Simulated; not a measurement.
# H_i (8-fold void) (0) in a 72-atom cell of SiO2 (P3_221), part 2 of 3

Wanted: the geometry of H_i (8-fold void) at charge 0 in SiO2 (P3_221), and the states that it brings. We take a cell of 72 host atoms with 1 H put in.

Plane-wave PAW DFT, PBEsol and r2SCAN; relaxation and single points of a defect supercell.

So far: Starting point; Geometry, PBEsol.

### 3. Single point

Level of this step: plane-wave PAW DFT, PBEsol; single point of a neutral defect supercell on the structure relaxed with PBEsol.

Defect states can disperse in a cell of this size, so the energy is taken again at a 2×2×2 shifted mesh, on the relaxed structure. This run also reports how far each state near the gap is spread, and the spin density at the nuclei.

The sampling is now a 2×2×2 shifted mesh.

q0_M1.point/input.yaml

```yaml
crystal:
  checkpoint: "../q0_M1.relax.run"
  host: checkpoint
basis:
  ecutwfc: 420
  xc_grid: 2
hamiltonian:
  xc: pbesol
kpoints:
  mp_grid: { grid: [2, 2, 2], shift: [0.5, 0.5, 0.5] }
magnetization:
  spin_polarized: true
  initial_magnetization: 1
  spin_locking: { lock_magnetization: hard }
scf:
  occupations: { method: fermi_dirac, width: 0.01 }
  max_iter: 80
output:
  forces: true
  eigenvalues: true
  charged_corrections:
    epsilon: [2.49, 2.49, 2.52]
    static_epsilon: [4.62, 4.62, 4.85]
    defect_position: [1.0, 0.173757, 0.416667]
  eigenstates: { localisation: true }
  populations: true
  efg: {}
  band_densities: [{ bands: [v1, v1] }, { bands: [c1, c1] }]
  write_density: true
  write_potential: true
  volumetric_format: npy
  elf: true
checkpoint:
  read: "../q0_M1.relax.run"
  write: "../q0_M1.point.run"
  compress: false
  write_wavefunctions: false
  write_every: 100000
```

Started as:

```console
dft run input.yaml --threads 8 --pin off --max-ram 22609MiB --backend cpu --events-out ev --progress --plain --runs-dir out
```

Numbers of over 12 decimals in the logs are rounded to 6 here.

The program printed:

```text
[...]
crystal.checkpoint: the structure is that of <dir>, a `relax` run, at its step 7: its result, under pbesol at a charge of 0 e; 73 atoms read, 0 with a starting moment; crystal.structure_sha256 for this input is
[...]
Crystal: 73 atoms, lattice volume = 922.944 Å³
Basis set: ecut = 420 eV, 18049 PW (Γ), exchange–correlation on 144×144×150 points (8 copies of the dense FFT grid, shifted against one another)
Bands: 266, of which v1, the nominal top of the filled ones, is band 193 counted from 1 (192 counted from 0)
Symmetry: 1 space group operations
[...]
k-points: 4 of 8 (time reversal used)
[...]
Stability of the state it starts from, as read at its close in the collinear treatment: not read negative (Ritz values of 1 − χ₀K, real part plus size of imaginary part, from 0.95 to 1.0, by its mixing steps under no symmetry); [...]
Starting moments: Σ|m| = 1 μB on 73 of 73 sites; this step starts from the density that it was given
[...]
iter 1 solved again at ethr=3.27e-7 eV; its pass at ethr=3.10e-3 eV (dr2=1.26e-3 eV) is discarded
[...]
SCF iter   5: F=-41931.776280 eV  HF=-41931.776280 eV  |F-HF|=8.73e-11  |Δ(HF+E_count)|=   4.25e-8  Δρ=6.50e-7 (↑6.50e-7 ↓6.06e-7)  dr2=1.16e-8  dr2_m=1.64e-10  M=1.000 μB ∫|m|=1.039 μB  ethr=1.85e-11  ⟨swp⟩=7.6  Hψ=10774  notcnv=0
SCF 1 converged in 5 iterations: F = -41931.776280 eV  dr2 = 1.16e-8
[...]
SCF converged after 5 iterations
Magnetization: 1.0000 μB (193.0000 up, 192.0000 down)
Absolute magnetization: 1.0392 μB (∫|ρ↑−ρ↓|, with the PAW one-centre terms)
[...]
Per-site moments (μB) at R_I (Å): [(-7.851239479685581e-5, 0.668067), (-7.734403851353484e-6, 0.667792), (0.000642589, 0.667107), [... 70 left out ...]
Free energy (F): -41931.776280 eV
[...]
Internal energy: -41931.776280 eV  (E = F + TS)
E sigma→0 (E₀):  -41931.776280 eV
Fermi energy:    5.476420 (↑ 6.233234, ↓ 4.627979) eV
[...]
--- Forces (eV/Å), atoms counted from 1 ---
  atom   1  Si    -0.00105941    -0.00257981     0.00626745
  atom   2  Si    -0.00499967    -0.00125117     0.00175722
  [... 1 atom left out ...]
  atom   4  O     -0.00336755     0.00531404    -0.00166533
  [... 2 atoms left out ...]
  atom   7  O      0.00167074    -0.00356836     0.00163477
  [... 3 atoms left out ...]
  atom  11  Si    -0.00312916    -0.00460987     0.00270797
  [... 3 atoms left out ...]
  atom  15  O      0.00475509    -0.00284645    -0.00223902
  [... 23 atoms left out ...]
  atom  39  Si    -0.00298281    -0.00057872    -0.00237194
  [... 3 atoms left out ...]
  atom  43  O     -0.00514018     0.00215285     0.00428785
  [... 1 atom left out ...]
  atom  45  O      0.00832366     0.00186977     0.00008723
  [... 7 atoms left out ...]
  atom  53  O     -0.00104200    -0.00107360    -0.00134142
  [... 5 atoms left out ...]
  atom  59  O     -0.00178334    -0.01006275    -0.00135588
  [... 13 atoms left out ...]
  atom  73  H     -0.00055942     0.00531781    -0.00031508
  max |Σ_I F_I| component: 6.36e-5 eV/Å
--- PAW observables at the nuclei: V_zz in 10²¹ V/m², potentials from the cell's mean, atoms counted from 1 ---
  [... 6 lines on atoms farther from the defect left out ...]
  atom   4  O  V_zz =    +9.250982   η = 0.1745   by run symmetry: allowed
            electrostatic potential = -618.668408 V   contact ρ = 2140.201283 e/Å³   contact ρ_s (e/Å³): all electrons +0.167421, valence +0.204813
  [... 4 lines on atoms farther from the defect left out ...]
  atom   7  O  V_zz =    +9.432754   η = 0.1565   by run symmetry: allowed
[...]
atom  11  Si V_zz =    +0.964550   η = 0.3120   by run symmetry: allowed
[...]
atom  15  O  V_zz =    +9.276026   η = 0.2057   by run symmetry: allowed
[...]
atom  39  Si V_zz =    +0.982463   η = 0.2950   by run symmetry: allowed
[...]
atom  43  O  V_zz =    +9.350125   η = 0.2116   by run symmetry: allowed
[...]
atom  45  O  V_zz =    +9.264327   η = 0.2068   by run symmetry: allowed
[...]
atom  53  O  V_zz =    +9.245255   η = 0.1750   by run symmetry: allowed
[...]
atom  59  O  V_zz =    +9.412393   η = 0.1579   by run symmetry: allowed
[...]
atom  73  H  V_zz =    +0.186594   η = 0.4558   by run symmetry: allowed
[...]
--- Band table (eV; the first three rows and the last of 8) ---
[...]
[... further k-points left out ...]
--- Löwdin populations: 73 sites ---
  site symbol       q [e]    m [muB]
     0     Si      2.2394    -0.0017
     1     Si      2.2344    -0.0000
  [... 1 atom left out ...]
     3      O      6.7671     0.0200
  [... 2 atoms left out ...]
     6      O      6.7702     0.0223
  [... 3 atoms left out ...]
    10     Si      2.2567     0.0056
  [... 3 atoms left out ...]
    14      O      6.7664     0.0240
  [... 23 atoms left out ...]
    38     Si      2.2570     0.0057
  [... 3 atoms left out ...]
    42      O      6.7706     0.0083
  [... 1 atom left out ...]
    44      O      6.7665     0.0238
  [... 7 atoms left out ...]
    52      O      6.7671     0.0198
  [... 5 atoms left out ...]
    58      O      6.7700     0.0227
  [... 13 atoms left out ...]
    72      H      0.9903     0.8280
  spilling = 0.013652 (of n_electrons = 385.000000)
--- Band densities, each state counted as filled ---
  window                                       electrons  max residual (eV)  cut levels
  bands: [v1, v1]                    1.000000 + 1.000000             4.1e-4           0
  bands: [c1, c1]                    1.000000 + 1.000000             1.6e-4           0
```

Wall time 1.8 min (8 threads of Arm Neoverse V2, shared host); peak memory 8 GiB; 12 min of CPU time.

In the SCF lines HF is the Harris–Foulkes energy and dr2 the Hartree energy of the density residual, in eV; the loop may stop once dr2 is under the threshold and the program's other checks hold. Hψ counts applications of the Hamiltonian.

Under PBEsol at a 2×2×2 shifted mesh the largest force component on this structure is 0.01 eV/Å.

From eigenstates.tsv, first k-point; energies on the run's zero. The participation number counts the atoms that a state is spread over, of 73; bands count from 0.

| spin | band | energy (eV) | occupation | participation | largest share on | share |
| --- | --- | --- | --- | --- | --- | --- |
| down | 186 | 2.149 | 1.00 | 39.3 | O8 | 0.04 |
| down | 187 | 2.178 | 1.00 | 44.7 | O23 | 0.03 |
| down | 188 | 2.211 | 1.00 | 33.5 | O17 | 0.07 |
| down | 189 | 2.215 | 1.00 | 34.6 | O26 | 0.06 |
| down | 190 | 2.246 | 1.00 | 42.5 | O51 | 0.04 |
| down | 191 | 2.252 | 1.00 | 40.8 | O23 | 0.04 |
| down | 192 | 7.023 | 0.00 | 2.4 | H73 | 0.63 |
| down | 193 | 8.932 | 0.00 | 66.9 | O60 | 0.02 |
| down | 194 | 9.523 | 0.00 | 52.9 | O32 | 0.03 |
| down | 195 | 9.618 | 0.00 | 52.5 | O54 | 0.04 |
| down | 196 | 9.823 | 0.00 | 59.0 | O36 | 0.03 |
| up | 187 | 2.173 | 1.00 | 44.5 | O33 | 0.03 |
| up | 188 | 2.195 | 1.00 | 34.2 | O17 | 0.06 |
| up | 189 | 2.211 | 1.00 | 32.4 | O26 | 0.06 |
| up | 190 | 2.238 | 1.00 | 43.1 | O41 | 0.04 |
| up | 191 | 2.247 | 1.00 | 40.0 | O23 | 0.04 |
| up | 192 | 3.959 | 1.00 | 2.5 | H73 | 0.63 |
| up | 193 | 8.890 | 0.00 | 68.1 | O60 | 0.02 |
| up | 194 | 9.517 | 0.00 | 53.7 | O31 | 0.03 |
| up | 195 | 9.594 | 0.00 | 52.4 | O54 | 0.03 |
| up | 196 | 9.777 | 0.00 | 61.7 | O60 | 0.03 |
| up | 197 | 10.180 | 0.00 | 61.1 | O18 | 0.03 |

Under PBEsol at the first k-point of a 2×2×2 shifted mesh, the highest filled state is spin up, spread over 2 of 73 atoms, and the lowest empty one, 3.06 eV above it, is spin down, spread over 2 of 73 atoms.

Valence electrons by atom (Löwdin), nearest atoms first, with the excess over far atoms of the same element, which can also hold differences between inequivalent host sites (the log counts sites from 0):

| atom | distance from the centre (Å) | electrons | excess |
| --- | --- | --- | --- |
| H73 | 0.01 | 0.990 | - |
| O59 | 2.34 | 6.770 | -0.003 |
| O7 | 2.34 | 6.770 | -0.003 |
| O4 | 2.36 | 6.767 | -0.006 |
| O53 | 2.37 | 6.767 | -0.006 |
| O45 | 2.42 | 6.766 | -0.007 |
| O15 | 2.43 | 6.766 | -0.007 |
| Si39 | 2.47 | 2.257 | 0.023 |

The largest moments in the atoms' spheres: H73 0.69, O59 0.02, O15 0.02, O45 0.02, O7 0.02, O4 0.02 μB.

Contact couplings A = (2/3) μ0 ge μB gN μN ρs / (2S h), for each element's most abundant magnetic isotope:

| atom | isotope | distance from the centre (Å) | contact spin density (e/Å³) | A (MHz) |
| --- | --- | --- | --- | --- |
| H73 | 1H | 0.01 | 2.04 | 1352.9 |
| O59 | 17O | 2.34 | 0.358 | -32.2 |
| O7 | 17O | 2.34 | 0.349 | -31.4 |
| O4 | 17O | 2.36 | 0.167 | -15.0 |
| O53 | 17O | 2.37 | 0.163 | -14.7 |
| O15 | 17O | 2.43 | 0.0956 | -8.6 |
| O45 | 17O | 2.42 | 0.0937 | -8.4 |
| Si65 | 29Si | 3.67 | 0.0332 | -4.4 |
| Si3 | 29Si | 3.67 | 0.0317 | -4.2 |
| Si39 | 29Si | 2.47 | -0.0317 | 4.2 |

Spin density in the ac plane at fractional y = 0.174, through the centre, with atoms of O and H within 0.45 Å of it.

Values in units of 1e-1 e/Å³, 13 rows by 16 columns, each cell a mean:
```
0.0 0.0 0.0 0.0 0.0 0.0 0.0 0.0 0.0 0.0 0.0 0.0 0.0 0.0 0.0 0.0
0.0 0.0 0.0 0.0 0.0 0.0 0.0 0.0 0.0 0.0 0.0 0.0 0.0 0.0 0.0 0.0
0.0 0.0 0.0 0.0 0.0 0.0 0.0 0.0 0.0 0.0 0.0 0.0 0.0 0.0 0.0 0.0
0.0 0.0 0.0 0.0 0.0 0.0 0.0 0.0 0.0 0.0 0.0 0.0 0.0 0.0 0.0 0.0
0.0 0.0 0.1 0.0 0.0 0.0 0.0 0.0 0.0 0.0 0.0 0.0 0.0 0.0 0.0 0.0
0.0 0.2 0.1 0.0 0.0 0.0 0.0 0.0 0.0 0.0 0.0 0.0 0.0 0.0 0.0 0.0
1.1 0.3 0.0 0.0 0.0 0.0 0.0 0.0 0.0 0.0 0.0 0.0 0.0 0.0 0.1 0.8
6.0 0.9 0.0 0.1 0.0 0.0 0.0 0.0 0.0 0.0 0.0 0.0 0.1 0.0 0.5 3.7
0.9 0.2 0.0 0.0 0.0 0.0 0.0 0.0 0.0 0.0 0.0 0.0 0.0 0.0 0.1 0.7
0.0 0.0 0.0 0.0 0.0 0.0 0.0 0.0 0.0 0.0 0.0 0.0 0.0 0.0 0.0 0.0
0.0 0.0 0.0 0.0 0.0 0.0 0.0 0.0 0.0 0.0 0.0 0.0 0.0 0.0 0.0 0.0
0.0 0.0 0.0 0.0 0.0 0.0 0.0 0.0 0.0 0.0 0.0 0.0 0.0 0.0 0.0 0.0
0.0 0.0 0.0 0.0 0.0 0.0 0.0 0.0 0.0 0.0 0.0 0.0 0.0 0.0 0.0 0.0
```
Columns run along a (9.9 Å), rows up along c (10.9 Å). Atoms in or near the plane, at fractional coordinates: O at (0.13, 0.11), O at (0.21, 0.39), O at (0.14, 0.61), O at (0.21, 0.89), O at (0.63, 0.11), O at (0.71, 0.40), O at (0.63, 0.61), O at (0.70, 0.89), H at (0.00, 0.42).

ELF in the ac plane at fractional y = 0.174, through the centre, with atoms of O and H within 0.45 Å of it. It is the smooth field of the valence electrons, not physical close to the nuclei.

Ten even steps from '_' (0.03 × 1e-1) to '@' (9.95 × 1e-1), each cell a mean:
```
______..--**##**--..______________..::++##**--..__..____
______--**%%##%%**--______________::**%%%%%%**::________
____..==##%%######==..__________..==##########==..______
______--**%%%%##**::______________--##%%%%%%**::________
________::++++==::__..::::..________--++**==::__..::::..
::________________::==++++==::__________..____..==++++==
::..::::::..______--**####**::....::::________::++####**
..==**####**::____..==++++--..==**####++..____..--++++--
--##%%##%%##--____....::::..--##%%##%%##--____....::::..
==##########==....::----::..++##########--....------::..
::++######++::..::======::..::**######++::..::======::..
::..::----::::::::::::::..____::====--::::::::::::......
%%**::..::++##**==..______________..--**####==..__..==%%
@@@@++..++####%%##==..____________::**####%%##--__::%%@@
@@@@==::**%%######++..____________==##%%######==..::##@@
**++....++%%%%%%**--______________::**%%%%##**::____::==
________::==++==::__..::::..________::==++==::__........
..________________..--++++==::________________::==++++==
::..::--::..______::++####++::....::::..______--**####**
..==**####**::____..--++++--..--**####++::____..==++++--
--##%%##%%##==____....::....--##%%##%%##==____....::....
==####**####==....--====--..==####**####==....------::..
::++######**::..::==++++--..::**######**--..::==++++--..
__::====--::::::::::----::____::======::::..::--====::__
```
Columns run along a (9.9 Å), rows up along c (10.9 Å). Atoms in or near the plane, at fractional coordinates: O at (0.13, 0.11), O at (0.21, 0.39), O at (0.14, 0.61), O at (0.21, 0.89), O at (0.63, 0.11), O at (0.71, 0.40), O at (0.63, 0.61), O at (0.70, 0.89), H at (0.00, 0.42).

ELF of down spins in the ac plane at fractional y = 0.174, through the centre, with atoms of O and H within 0.45 Å of it. It is the smooth field of the valence electrons, not physical close to the nuclei.

Values, 13 rows by 16 columns, each cell a mean:
```
0.01 0.08 0.43 0.74 0.66 0.21 0.06 0.02 0.01 0.09 0.41 0.73 0.63 0.20 0.07 0.03
0.01 0.14 0.69 0.78 0.77 0.38 0.04 0.02 0.01 0.15 0.69 0.78 0.77 0.37 0.04 0.01
0.07 0.03 0.24 0.48 0.34 0.16 0.29 0.23 0.07 0.03 0.27 0.51 0.36 0.15 0.26 0.22
0.20 0.25 0.29 0.09 0.04 0.34 0.70 0.63 0.20 0.24 0.27 0.08 0.04 0.30 0.67 0.62
0.45 0.77 0.80 0.51 0.05 0.14 0.33 0.22 0.47 0.77 0.80 0.48 0.05 0.14 0.31 0.21
0.46 0.76 0.75 0.46 0.17 0.37 0.41 0.18 0.49 0.77 0.75 0.44 0.17 0.38 0.41 0.19
0.12 0.25 0.32 0.46 0.41 0.19 0.17 0.06 0.08 0.24 0.32 0.48 0.42 0.18 0.16 0.08
0.32 0.14 0.59 0.77 0.77 0.41 0.04 0.01 0.00 0.12 0.63 0.77 0.77 0.40 0.05 0.18
0.06 0.07 0.49 0.76 0.68 0.26 0.08 0.06 0.02 0.06 0.51 0.77 0.65 0.24 0.10 0.10
0.17 0.05 0.06 0.12 0.09 0.21 0.50 0.47 0.16 0.05 0.06 0.11 0.09 0.25 0.54 0.49
0.27 0.59 0.67 0.33 0.03 0.20 0.52 0.44 0.26 0.57 0.65 0.32 0.04 0.25 0.57 0.47
0.57 0.77 0.76 0.56 0.12 0.28 0.36 0.18 0.56 0.77 0.76 0.57 0.11 0.25 0.34 0.18
0.23 0.57 0.55 0.32 0.21 0.38 0.45 0.17 0.24 0.59 0.58 0.32 0.21 0.40 0.47 0.18
```
Columns run along a (9.9 Å), rows up along c (10.9 Å). Atoms in or near the plane, at fractional coordinates: O at (0.13, 0.11), O at (0.21, 0.39), O at (0.14, 0.61), O at (0.21, 0.89), O at (0.63, 0.11), O at (0.71, 0.40), O at (0.63, 0.61), O at (0.70, 0.89), H at (0.00, 0.42).

[end of part 2 of 3]

[Logs are printed without paths, hosts, clocks, repeated set-up lines and the standing remarks that a program may print on its own settings, such as how far it seeks lower states.]

[Hosts, paths, dates, database ids (printed as entryN), source tags and the programs' standing remarks are cut or masked in the printed files.]

[A defect's name tells the site on which it was built; relaxed atoms can leave that site.]

[For some hosts the program warned that the k-mesh of the response run may be too coarse for force constants and the static dielectric constant; such warnings are not shown here.]
